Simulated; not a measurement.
# Self-trapping of an added hole in B2O3 (Cmc2_1)

Aim: find out whether an added hole stays on a pair of O atoms pulled together in B2O3 (Cmc2_1) by distorting the lattice there, how its energy compares with the band edge, and how the answer depends on the level of theory. The model is a cell of 80 host atoms.

Program: an electronic-structure code. Level of theory: plane-wave PAW DFT, PBEsol+U; relaxation of all atoms of a supercell at fixed charge in a uniform background; PAW set soft_1. Results are calculated unless marked as measured.

### Step 1. The structure

The cell holds 80 atoms: 32 B and 48 O. Its edges and angles: a = 9.088 Å, b = 9.088 Å, c = 8.268 Å, α = 90.0°, β = 90.0°, γ = 61.2°. It derives from B2O3 (space group Cmc2_1). Nearest the centre at fractional (0.581, 0.774, 0.480): B32 at 0.83 Å, O68 at 1.07 Å, O76 at 1.08 Å, O29 at 2.09 Å, O37 at 2.13 Å, B61 at 2.20 Å, B73 at 2.25 Å, O27 at 2.43 Å. The cell carries charge +1.

Known beforehand: the electronic dielectric constant, (3.12, 2.97, 3.02), and the static one, (6.34, 6.26, 6.28), from a response run on this crystal (DFPT, PBEsol) at that run's own cell.

The cell's shortest repeat is 8.3 Å.

The centre named in tables marks the trial (a pair of O atoms pulled together), and distances without another origin count from it. The distances above are those of the displaced start.

### Step 2. Relaxation with the hole, PBEsol+U (4 eV)

A Hubbard term on the orbitals that would hold the carrier penalises fractional filling; its size is not known beforehand, so several values are tried from the same distorted start. U acts on O p 4.0 eV, through orthogonalised atomic orbitals. A carrier doesn't trap itself from the perfect lattice, where equivalent sites compete, so the atoms around the trial site start displaced and the spin starts there. The total moment is locked to that of one carrier.

The input, qp1_M1_trap.U4relax/input.yaml:

```yaml
crystal:
  lattice:
    - [7.82436686, -4.62351441, 0.0]
    - [7.82436686, 4.62351441, 0.0]
    - [0.0, 0.0, 8.26785375]
  atoms:
    - { symbol: B, position: [0.003135, 0.161969, 0.283844] }
    - { symbol: B, position: [0.496865, 0.338031, 0.033844] }
    - { symbol: B, position: [0.161969, 0.003135, 0.033844] }
    - { symbol: B, position: [0.338031, 0.496865, 0.283844] }
    - { symbol: O, position: [0.377551, 0.122449, 0.250002] }
    - { symbol: O, position: [0.122449, 0.377551, 2.0e-06] }
    - { symbol: O, position: [0.460475, 0.330163, 0.209306] }
    - { symbol: O, position: [0.039525, 0.169837, 0.459306] }
    - { symbol: O, position: [0.330163, 0.460475, 0.459306] }
    - { symbol: O, position: [0.169837, 0.039525, 0.209306] }
    - { symbol: B, position: [0.003135, 0.161969, 0.783844] }
    - { symbol: B, position: [0.496865, 0.338031, 0.533844] }
    - { symbol: B, position: [0.161969, 0.003135, 0.533844] }
    - { symbol: B, position: [0.338031, 0.496865, 0.783844] }
    - { symbol: O, position: [0.377551, 0.122449, 0.750002] }
    - { symbol: O, position: [0.122449, 0.377551, 0.500002] }
    - { symbol: O, position: [0.460475, 0.330163, 0.709306] }
    - { symbol: O, position: [0.039525, 0.169837, 0.959306] }
    - { symbol: O, position: [0.330163, 0.460475, 0.959306] }
    - { symbol: O, position: [0.169837, 0.039525, 0.709306] }
    - { symbol: B, position: [0.003135, 0.661969, 0.283844] }
    - { symbol: B, position: [0.496865, 0.838031, 0.033844] }
    - { symbol: B, position: [0.161969, 0.503135, 0.033844] }
    - { symbol: B, position: [0.338031, 0.996865, 0.283844] }
    - { symbol: O, position: [0.377551, 0.622449, 0.250002] }
    - { symbol: O, position: [0.122449, 0.877551, 2.0e-06] }
    - { symbol: O, position: [0.460475, 0.830163, 0.209306] }
    - { symbol: O, position: [0.039525, 0.669837, 0.459306] }
    - { symbol: O, position: [0.330163, 0.960475, 0.459306] }
    - { symbol: O, position: [0.169837, 0.539525, 0.209306] }
    - { symbol: B, position: [0.003135, 0.661969, 0.783844] }
    - { symbol: B, position: [0.496865, 0.838031, 0.533844] }
    - { symbol: B, position: [0.161969, 0.503135, 0.533844] }
    - { symbol: B, position: [0.338031, 0.996865, 0.783844] }
    - { symbol: O, position: [0.377551, 0.622449, 0.750002] }
    - { symbol: O, position: [0.122449, 0.877551, 0.500002] }
    - { symbol: O, position: [0.460475, 0.830163, 0.709306] }
    - { symbol: O, position: [0.039525, 0.669837, 0.959306] }
    - { symbol: O, position: [0.330163, 0.960475, 0.959306] }
    - { symbol: O, position: [0.169837, 0.539525, 0.709306] }
    - { symbol: B, position: [0.503135, 0.161969, 0.283844] }
    - { symbol: B, position: [0.996865, 0.338031, 0.033844] }
    - { symbol: B, position: [0.661969, 0.003135, 0.033844] }
    - { symbol: B, position: [0.838031, 0.496865, 0.283844] }
    - { symbol: O, position: [0.877551, 0.122449, 0.250002] }
    - { symbol: O, position: [0.622449, 0.377551, 2.0e-06] }
    - { symbol: O, position: [0.960475, 0.330163, 0.209306] }
    - { symbol: O, position: [0.539525, 0.169837, 0.459306] }
    - { symbol: O, position: [0.830163, 0.460475, 0.459306] }
    - { symbol: O, position: [0.669837, 0.039525, 0.209306] }
    - { symbol: B, position: [0.503135, 0.161969, 0.783844] }
    - { symbol: B, position: [0.996865, 0.338031, 0.533844] }
    - { symbol: B, position: [0.661969, 0.003135, 0.533844] }
    - { symbol: B, position: [0.838031, 0.496865, 0.783844] }
    - { symbol: O, position: [0.877551, 0.122449, 0.750002] }
    - { symbol: O, position: [0.622449, 0.377551, 0.500002] }
    - { symbol: O, position: [0.960475, 0.330163, 0.709306] }
    - { symbol: O, position: [0.539525, 0.169837, 0.959306] }
    - { symbol: O, position: [0.830163, 0.460475, 0.959306] }
    - { symbol: O, position: [0.669837, 0.039525, 0.709306] }
    - { symbol: B, position: [0.503135, 0.661969, 0.283844] }
    - { symbol: B, position: [0.996865, 0.838031, 0.033844] }
    - { symbol: B, position: [0.661969, 0.503135, 0.033844] }
    - { symbol: B, position: [0.838031, 0.996865, 0.283844] }
    - { symbol: O, position: [0.877551, 0.622449, 0.250002] }
    - { symbol: O, position: [0.622449, 0.877551, 2.0e-06] }
    - { symbol: O, position: [0.960475, 0.830163, 0.209306] }
    - { symbol: O, position: [0.543315, 0.679467, 0.461241], spin: 0.5 }
    - { symbol: O, position: [0.830163, 0.960475, 0.459306] }
    - { symbol: O, position: [0.669837, 0.539525, 0.209306] }
    - { symbol: B, position: [0.503135, 0.661969, 0.783844] }
    - { symbol: B, position: [0.996865, 0.838031, 0.533844] }
    - { symbol: B, position: [0.661969, 0.503135, 0.533844] }
    - { symbol: B, position: [0.838031, 0.996865, 0.783844] }
    - { symbol: O, position: [0.877551, 0.622449, 0.750002] }
    - { symbol: O, position: [0.618659, 0.867921, 0.498067], spin: 0.5 }
    - { symbol: O, position: [0.960475, 0.830163, 0.709306] }
    - { symbol: O, position: [0.539525, 0.669837, 0.959306] }
    - { symbol: O, position: [0.830163, 0.960475, 0.959306] }
    - { symbol: O, position: [0.669837, 0.539525, 0.709306] }
  host:
    repeats: [2, 2, 2]
    atoms:
      - { symbol: B, position: [0.00627, 0.323938, 0.567688] }
      - { symbol: B, position: [0.99373, 0.676062, 0.067688] }
      # ... 8 more atoms of the perfect host
total_charge: 1
basis:
  ecutwfc: 420
  xc_grid: 2
hamiltonian:
  xc: pbesol
  hubbard:
    sites: [{ species: O, l: p, u_eff: 4.0 }]
    projectors: ortho-atomic
  pseudopotentials: { kind: paw, paw: { folder: soft_1 }, xc_functional: pbe }
kpoints:
  mp_grid: { grid: [1, 1, 1] }
magnetization:
  spin_polarized: true
  initial_magnetization: 1
  spin_locking: { lock_magnetization: hard }
scf:
  occupations: { method: fixed }
  max_iter: 60
output:
  forces: true
  charged_corrections:
    epsilon: [3.12, 2.97, 3.02]
    static_epsilon: [6.34, 6.26, 6.28]
    defect_position: [0.580644, 0.773845, 0.479597]
relax:
  f_tol: 0.02
  max_steps: 60
  random_displacement: { amplitude: 0.02, seed: 2325 }
checkpoint:
  write: "../qp1_M1_trap.U4relax.run"
  compress: false
  write_wavefunctions: true
  write_every: 100000
```

Command:

```
$ dft run input.yaml --threads 4 --pin off --max-ram 9420MiB --backend cpu --events-out ev --progress --plain --runs-dir out
```

Numbers of over 12 decimals in the logs are rounded to 6 here.

The log of the run:

```text
[... repeated set-up lines and file paths are left out, and long positions are rounded to six places ...]
Engine: dft, x86_64-unknown-linux-gnu
Pseudopotentials: kind: paw
Pseudopotential: B, paw, valence charge 3, recommended cutoff 420 eV (normal), soft_1/B.paw
Pseudopotential: O, paw, valence charge 6, recommended cutoff 420 eV (normal), soft_1/O.paw
Functional definition: PBEsol
  exchange = pbesol_x
  correlation = pbesol_c
Crystal: 80 atoms, lattice volume = 598.197 Å³
Basis set: ecut = 420 eV, 11727 PW (Γ), exchange–correlation on 128×128×120 points (8 copies of the dense FFT grid, shifted against one another)
Bands: 272, of which v1, the nominal top of the filled ones, is band 192 counted from 1 (191 counted from 0)
Symmetry: 1 space group operations
k-points: 1
Non-local potential: B, projectors of the file, l = 0: 2, l = 1: 2, l = 2: 1
Non-local potential: O, projectors of the file, l = 0: 2, l = 1: 2, l = 2: 1
PAW form: soft (Blöchl's): semilocal exchange-correlation on the pseudo side does not see the compensation charge
PAW frozen core: B, regenerated for the run's functional, and the local potential with it (the file was generated under x = pbe(κ = 0.804, μ = 0.219515), c = pbe(β = 0.066725))
PAW frozen core: O, regenerated for the run's functional, and the local potential with it (the file was generated under x = pbe(κ = 0.804, μ = 0.219515), c = pbe(β = 0.066725))
PAW one-centre angular grid: B, 110 points (default); XC on 64 Gauss nodes
PAW one-centre angular grid: O, 110 points (default); XC on 64 Gauss nodes
Initial density: superposition of atomic densities (chi_scale 0.1, normalization cell, long waves kept (reshape's long-wave potential 0.03 eV rms))
Starting moments: Σ|m| = 1 μB on 2 of 80 sites
Initial wavefunctions: pseudopotential atomic-orbital guess
Functional: x = pbesol(κ = 0.804, μ = 0.123457), c = pbesol(β = 0.046)
SCF iter   1: F=—  HF=-31810.282736 eV  |F-HF|=—  |Δ(HF+E_count)|=         —  Δρ=7.18e-2 (↑7.18e-2 ↓7.12e-2)  dr2=9.29e1  dr2_m=1.58e-1  M=1.000 μB ∫|m|=1.121 μB  β_m=0.30  ethr=3.10e-3  ⟨swp⟩=5.0  Hψ=1772  notcnv=0  defer=152
preconditioner: auto → Resta (q_TF=auto, 2.533 Å⁻¹)  ε∞=3.1  [insulator: Δε(μ)=0.195 eV  Ē_g=20.364 eV  n_scr=162 (ndim 8)  ℏωp=29.7 eV  f_vac=0.007  ε∞_Penn≈3.1]
spin=Collinear: Resta preconditioning applied to the charge; magnetization (m = ρ↑ − ρ↓) channel mixes plain (no charge-response kernel on spin).
SCF iter   2: F=—  HF=-31799.402529 eV  |F-HF|=—  |Δ(HF+E_count)|=    1.09e1  Δρ=3.95e-2 (↑3.88e-2 ↓3.95e-2)  dr2=2.72e1  dr2_m=2.69e-1  M=1.000 μB ∫|m|=1.188 μB  β_m=0.47  ethr=3.10e-3  ⟨swp⟩=2.0  Hψ=920  notcnv=0  defer=150
SCF iter   3: F=—  HF=-31800.235893 eV  |F-HF|=—  |Δ(HF+E_count)|=   8.33e-1  Δρ=2.25e-2 (↑1.48e-2 ↓2.25e-2)  dr2=6.37e0  dr2_m=2.59e-1  M=1.000 μB ∫|m|=1.178 μB  β_m=0.46  ethr=3.10e-3  ⟨swp⟩=3.0  Hψ=1077  notcnv=0  defer=152
SCF iter   4: F=—  HF=-31800.189006 eV  |F-HF|=—  |Δ(HF+E_count)|=   4.69e-2  Δρ=1.09e-2 (↑7.61e-3 ↓1.09e-2)  dr2=1.15e0  dr2_m=8.27e-2  M=1.000 μB ∫|m|=1.181 μB  β_m=0.52  ethr=1.66e-3  ⟨swp⟩=2.5  Hψ=963  notcnv=0  defer=152
SCF iter   5: F=—  HF=-31800.330184 eV  |F-HF|=—  |Δ(HF+E_count)|=   1.41e-1  Δρ=4.09e-3 (↑2.56e-3 ↓4.09e-3)  dr2=1.71e-1  dr2_m=1.40e-2  M=1.000 μB ∫|m|=1.154 μB  β_m=0.51  ethr=3.00e-4  ⟨swp⟩=2.5  Hψ=636  notcnv=0  defer=156
SCF iter   6: F=—  HF=-31800.344342 eV  |F-HF|=—  |Δ(HF+E_count)|=   1.42e-2  Δρ=2.62e-3 (↑9.88e-4 ↓2.62e-3)  dr2=6.01e-2  dr2_m=9.41e-3  M=1.000 μB ∫|m|=1.161 μB  β_m=0.65  ethr=4.48e-5  ⟨swp⟩=2.5  Hψ=594  notcnv=0  defer=157
SCF iter   7: F=—  HF=-31800.358025 eV  |F-HF|=—  |Δ(HF+E_count)|=   1.37e-2  Δρ=1.14e-3 (↑4.96e-4 ↓1.14e-3)  dr2=1.14e-2  dr2_m=1.57e-3  M=1.000 μB ∫|m|=1.158 μB  β_m=0.65  ethr=1.57e-5  ⟨swp⟩=3.0  Hψ=563  notcnv=0  defer=157
SCF iter   8: F=—  HF=-31800.360443 eV  |F-HF|=—  |Δ(HF+E_count)|=   2.42e-3  Δρ=4.31e-4 (↑2.09e-4 ↓4.31e-4)  dr2=1.52e-3  dr2_m=2.64e-4  M=1.000 μB ∫|m|=1.159 μB  β_m=0.75  ethr=2.99e-6  ⟨swp⟩=2.5  Hψ=706  notcnv=0  defer=157
SCF iter   9: F=—  HF=-31800.362413 eV  |F-HF|=—  |Δ(HF+E_count)|=   1.97e-3  Δρ=3.88e-4 (↑1.45e-4 ↓3.88e-4)  dr2=1.29e-3  dr2_m=1.60e-4  M=1.000 μB ∫|m|=1.160 μB  β_m=0.68  ethr=3.97e-7  ⟨swp⟩=2.0  Hψ=859  notcnv=0  defer=157
SCF iter  10: F=—  HF=-31800.362374 eV  |F-HF|=—  |Δ(HF+E_count)|=   3.89e-5  Δρ=2.06e-4 (↑7.48e-5 ↓2.06e-4)  dr2=3.24e-4  dr2_m=5.61e-5  M=1.000 μB ∫|m|=1.160 μB  β_m=0.72  ethr=3.36e-7  ⟨swp⟩=2.0  Hψ=701  notcnv=0  defer=157
SCF iter  11: F=—  HF=-31800.362413 eV  |F-HF|=—  |Δ(HF+E_count)|=   3.90e-5  Δρ=1.45e-4 (↑3.84e-5 ↓1.45e-4)  dr2=1.25e-4  dr2_m=3.06e-5  M=1.000 μB ∫|m|=1.160 μB  β_m=0.86  ethr=8.47e-8  ⟨swp⟩=2.0  Hψ=700  notcnv=0  defer=157
SCF iter  12: F=—  HF=-31800.362465 eV  |F-HF|=—  |Δ(HF+E_count)|=   5.18e-5  Δρ=1.25e-4 (↑3.68e-5 ↓1.25e-4)  dr2=1.12e-4  dr2_m=1.85e-5  M=1.000 μB ∫|m|=1.160 μB  β_m=0.92  ethr=3.27e-8  ⟨swp⟩=2.0  Hψ=735  notcnv=0  defer=157
SCF iter  13: F=—  HF=-31800.362505 eV  |F-HF|=—  |Δ(HF+E_count)|=   4.06e-5  Δρ=9.91e-5 (↑4.25e-5 ↓9.91e-5)  dr2=8.14e-5  dr2_m=9.33e-6  M=1.000 μB ∫|m|=1.160 μB  β_m=0.84  ethr=2.92e-8  ⟨swp⟩=2.0  Hψ=756  notcnv=0  defer=157
[...]
relax step   5: F+E_penalty+E_count = -31801.47102958 eV  Δ(F+E_penalty+E_count) = -6.476e-3 eV  max|allowed force component| = 6.382e-2 eV/Å  Δτ_max = 0.0078 Å  (12 SCF iters, accepted)
relax step   6: F+E_penalty+E_count = -31801.47120731 eV  Δ(F+E_penalty+E_count) = -1.777e-4 eV  max|allowed force component| = 3.842e-2 eV/Å  Δτ_max = 0.0122 Å  (13 SCF iters, accepted)
relax step   7: F+E_penalty+E_count = -31801.47098562 eV  Δ(F+E_penalty+E_count) = +2.217e-4 eV  max|allowed force component| = 5.435e-2 eV/Å  Δτ_max = 0.0142 Å  (12 SCF iters, dr2 threshold 5.35e-7 eV, rejected (line search))
[...]
relax step   8: F+E_penalty+E_count = -31801.47227000 eV  Δ(F+E_penalty+E_count) = -1.063e-3 eV  max|allowed force component| = 1.064e-2 eV/Å  Δτ_max = 0.0069 Å  (12 SCF iters, accepted)
NSCF: frozen V_eff on 1 k-points
the band table was solved once a step of the walk had ended and its energy, with any forces and stress, was formed, with the checks that follow a solve (2171 applications of the Hamiltonian). They found nothing against the state; [...]
SCF converged after 12 iterations
Stability checked in part: among states of this total moment the steps that led to this state did not find it unstable. No probe was made; neither looks for a lower state of another moment (fixed_total_moment; see scf.lower_state_search)
Magnetization: 1.0000 μB (192.0000 up, 191.0000 down)
Absolute magnetization: 1.1601 μB (∫|ρ↑−ρ↓|, with the PAW one-centre terms)
Spin contamination: 0.0009 ħ² per cell (⟨S²⟩ above its minimum at these occupations)
Per-site moments (μB) at R_I (Å): [(-0.00055848, 0.567640), (-0.000680672, 0.569254), (-0.000682235, 0.569254), [... 77 left out ...]
Free energy (F): -31801.472270 eV
Harris-Foulkes:  -31801.472270 eV  (|F-HF|=1.23e-9)
Internal energy: -31801.472270 eV  (E = F + TS)
E sigma→0 (E₀):  -31801.472270 eV
Fermi energy:    4.529160 (↑ 4.486000, ↓ 4.529160) eV
--- Per-component energies (eV) ---
  E_band       = -1184.696925
  E_kinetic    = 9791.554266
  E_local      = -19541.292292  (includes V_loc(G=0)·N_el)
  E_nonlocal   = 2827.192497
  E_hartree    = 6928.178628
  E_xc         = -4409.163342
  E_vxc        = -5552.554229  (∫ρ·V_xc dr)
  E_hubbard    = 82.086959  (on-site DFT+U / exact-exchange correction)
  E_vhub       = -307.345143  (the Hubbard potential's part of the band-sum identity)
  E_paw        = -10011.347577  (= ΣΔE_a)
  E_vpaw       = -2258.649637  (= ΣTr[D̂ρ^β])
  E_aug_tail   = 0.040209  (compensation charges beyond the density's cutoff)
  E_ewald      = -17470.886186
  E_core_change = 2.164569  (= ΣΔE_core)
  E_smearing   = -0.000000  (= −TS)
  E_closure    = 0.000000  (closes the sum)
  E_deformation_potential = 15.186608  (in the stress; not in F)
  Σ components = -31801.472270   (vs F -31801.472270, Δ=0.00e0)
--- Forces (eV/Å), atoms counted from 1 ---
  atom   1  B     -0.00445263    -0.00203653    -0.00309274
  atom   2  B     -0.00038922    -0.00157115     0.00105178
  [... 24 atoms left out ...]
  atom  27  O      0.00238591    -0.00057756    -0.00161441
  [... 1 atom left out ...]
  atom  29  O     -0.00124715     0.00085103     0.00117154
  [... 2 atoms left out ...]
  atom  32  B     -0.00195461     0.00110815    -0.00014078
  [... 4 atoms left out ...]
  atom  37  O     -0.00153351     0.00175639     0.00285714
  [... 11 atoms left out ...]
  atom  49  O     -0.00245188    -0.00094956     0.00170778
  [... 3 atoms left out ...]
  atom  53  B     -0.00282835     0.00060136    -0.00003363
  [... 7 atoms left out ...]
  atom  61  B     -0.00165939     0.00092459    -0.00307897
  [... 6 atoms left out ...]
  atom  68  O     -0.00153460    -0.00156858    -0.00012488
  [... 4 atoms left out ...]
  atom  73  B     -0.00339425     0.00059437    -0.00087801
  [... 2 atoms left out ...]
  atom  76  O      0.01063947    -0.00017280     0.00244182
  [... 4 atoms left out ...]
  max |Σ_I F_I| component: 2.00e-5 eV/Å
--- Charged-cell corrections in eV (Makov–Payne, q = +1.000 e, ε = [6.340, 6.260, 6.280]) ---
  F (periodic)     = -31801.472270  (uncorrected; the corrections below are reported, never added to it)
  E_corr1          = +0.388317  (monopole, q²α_M/2ε̄L, of the cell on which ε is isotropic)
  F Makov-Payne    = -31801.083953  (F + E_corr1; no measured alignment; for a localised charge, not one spread in a band: unchecked)
  no potential alignment in this run, which stands beside a crystal: run the host's input off dft write-host-input, and read the two finished runs by dft place-levels (neither reads a slab, a wire or a sheet, whose cell leaves a vacuum)
--- Band table (eV) ---
  k-point 0 ↑: bands = ["-16.2450", "-15.8552", "-15.3117", "-15.3116", [... 264 left out ...] "19.3738", "19.3907", "19.3986", "19.3988"]
  k-point 0 ↓: bands = ["-16.2282", "-15.8419", "-15.2936", "-15.2935", [... 264 left out ...] "19.3845", "19.4029", "19.4087", "19.4088"]
Occupation matrices written to <dir>
--- Relaxed structure (8 steps of the walk, 6 accepted, 0 SCFs on fresh bases) ---
  F+E_penalty+E_count = -31801.47227000 eV   max|allowed force component| = 1.064e-2 eV/Å
  atoms:
    - { symbol: B, position: [0.004547, 0.162334, 0.283989] }
    - { symbol: B, position: [0.495414, 0.337764, 0.033519] }
    [... 24 atoms left out ...]
    - { symbol: O, position: [0.457351, 0.829840, 0.207990] }
    [... 1 atom left out ...]
    - { symbol: O, position: [0.329799, 0.958636, 0.458034] }
    [... 2 atoms left out ...]
    - { symbol: B, position: [0.495571, 0.837753, 0.533574] }
    [... 4 atoms left out ...]
    - { symbol: O, position: [0.457658, 0.829887, 0.707972] }
    [... 11 atoms left out ...]
    - { symbol: O, position: [0.829788, 0.458666, 0.458028] }
    [... 3 atoms left out ...]
    - { symbol: B, position: [0.662402, 0.004565, 0.533576] }
    [... 7 atoms left out ...]
    - { symbol: B, position: [0.504546, 0.662291, 0.283996] }
    [... 6 atoms left out ...]
    - { symbol: O, position: [0.541511, 0.670359, 0.458036] }
    [... 4 atoms left out ...]
    - { symbol: B, position: [0.662398, 0.504590, 0.533577] }
    [... 2 atoms left out ...]
    - { symbol: O, position: [0.619623, 0.880504, 0.504387] }
    [... 4 atoms left out ...]
```

Elapsed: 57 s, on 4 threads of Intel Xeon Platinum 8488C (Sapphire Rapids), shared host; peak memory 1.3 GiB.

The steps of the relaxation:

| step | energy less that of the first step (eV) | largest force component (eV/Å) |
| --- | --- | --- |
| 1 | 0.0000 | 6.1196 |
| 2 | -0.7786 | 2.3508 |
| 3 | -1.1020 | 0.1054 |
| 4 | -1.0672 | 0.2521 |
| 5 | -1.1085 | 0.0638 |
| 6 | -1.1087 | 0.0384 |
| 7 | -1.1085 | 0.0544 |
| 8 | -1.1098 | 0.0106 |

Relaxation steps 4, 7 were tried and not accepted.

The atoms that moved most (Å, from the sites as typed, ahead of the random displacement):

| atom | dx | dy | dz | length |
| --- | --- | --- | --- | --- |
| O76 | 0.105 | 0.055 | 0.051 | 0.129 |
| O68 | -0.087 | -0.033 | -0.028 | 0.097 |
| O5 | 0.000 | -0.051 | 0.018 | 0.054 |
| O25 | 0.000 | -0.051 | 0.018 | 0.054 |
| O45 | 0.000 | -0.050 | 0.018 | 0.053 |
| O65 | 0.000 | -0.050 | 0.018 | 0.053 |
| O15 | 0.000 | -0.046 | 0.019 | 0.050 |
| O35 | 0.000 | -0.046 | 0.019 | 0.050 |

The moves above count from the input, in which the atoms at the trial site were already displaced.

Neighbours of the ideal centre at the end:

| atom | distance (Å) |
| --- | --- |
| B32 | 0.837 |
| O68 | 1.169 |
| O76 | 1.199 |
| O29 | 2.087 |
| O37 | 2.127 |
| B61 | 2.190 |
| B73 | 2.233 |
| O27 | 2.451 |

The sizes of the moments in the atoms' spheres add to about 0.8 μB, shared by more than 30 atoms in effect: the carrier has spread out.

### Step 3. The states that it is compared with

Its energy has a meaning only beside the cell without the carrier and the carrier left in the undistorted cell, under the same functional.

Times on 4 threads of Intel Xeon Platinum 8488C (Sapphire Rapids), shared host:

| charge | start | kind | largest moment on one atom (μB) | time |
| --- | --- | --- | --- | --- |
| 0 | ideal sites | relaxation | - | 11 s |
| +1 | the relaxed neutral cell | single point | 0.03 | 16 s |

(Part 1 of 2 ends here.)

[Logs are printed without paths, hosts, clocks, repeated set-up lines and the standing remarks that a program may print on its own settings, such as how far it seeks lower states.]

[Hosts, paths, dates, database ids (printed as entryN), source tags and the programs' standing remarks are cut or masked in the printed files.]

[For some hosts the program warned that the k-mesh of the response run may be too coarse for force constants and the static dielectric constant; such warnings are not shown here.]
